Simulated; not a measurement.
In doubt: masses and optical values from hybrid runs of this build are listed as unsure (in some of the runs), which bears on the screening that GW takes from such a start.

Two G0W0 runs on CdIn2S4 (Cadmoindite).

```xyz
14
Lattice="0.0000 5.3985 5.3985 5.3985 0.0000 5.3985 5.3985 5.3985 0.0000" Properties=species:S:1:pos:R:3 pbc="T T T"
Cd    0.0000    0.0000    0.0000
Cd    2.6993    2.6993    2.6993
In    6.7481    6.7481    6.7481
In    6.7481    4.0489    4.0489
In    4.0489    4.0489    6.7481
In    4.0489    6.7481    4.0489
S     4.1676    4.1676    4.1676
S     9.3286    6.8669    6.8669
S     6.6294    6.6294    4.1676
S     6.8669    9.3286    6.8669
S     4.1676    6.6294    6.6294
S     9.3286    9.3286    9.3286
S     6.6294    4.1676    6.6294
S     6.8669    6.8669    9.3286
```

The cell and positions come from the Crystallography Open Database and are kept as given unless a step says otherwise. PAW set soft_2, made with PBE.

The first (start LDA, 2×2×2 mesh, 1059 empty bands, screening to 130 eV; 1 × NVIDIA H100 80GB HBM3 (shared by 6 runs) with 3 threads of AMD EPYC 7R13 (Zen 3), shared host) gave, on its mesh: starting gap 1.17 eV, G0W0 gap 2.13 eV, RPA ε∞ (mean) 12.37, 35 s.

The second changes start from LDA to PBE0. What does it give?

It gave: starting gap 3.24 eV, G0W0 gap 3.02 eV, RPA ε∞ (mean) 5.64, 91 s. The G0W0 gap moves by +0.90 eV, +2.06 eV from the start and −1.17 eV from the correction. Σc changes by −0.27 eV at the valence top and +0.23 eV at the conduction bottom, and Σx − Vxc between them by −1.67 eV.

Limits: not at the basis limit; no spin-orbit coupling; coarse k mesh.

[Paths, hosts, dates, memory and timing lines, banners, echoed tables and standing remarks are left out of the program output.]

[Logs are printed without paths, hosts, clocks, repeated set-up lines and the standing remarks that a program may print on its own settings, such as how far it seeks lower states.]

[Runs of the session that timed out or met a known fault of the program may be left out.]

[Cells called generated may have been cut or substituted from an entry of the Crystallography Open Database or the Materials Project.]

[Hosts, paths, dates, database ids (printed as entryN), source tags and the programs' standing remarks are cut or masked in the printed files.]
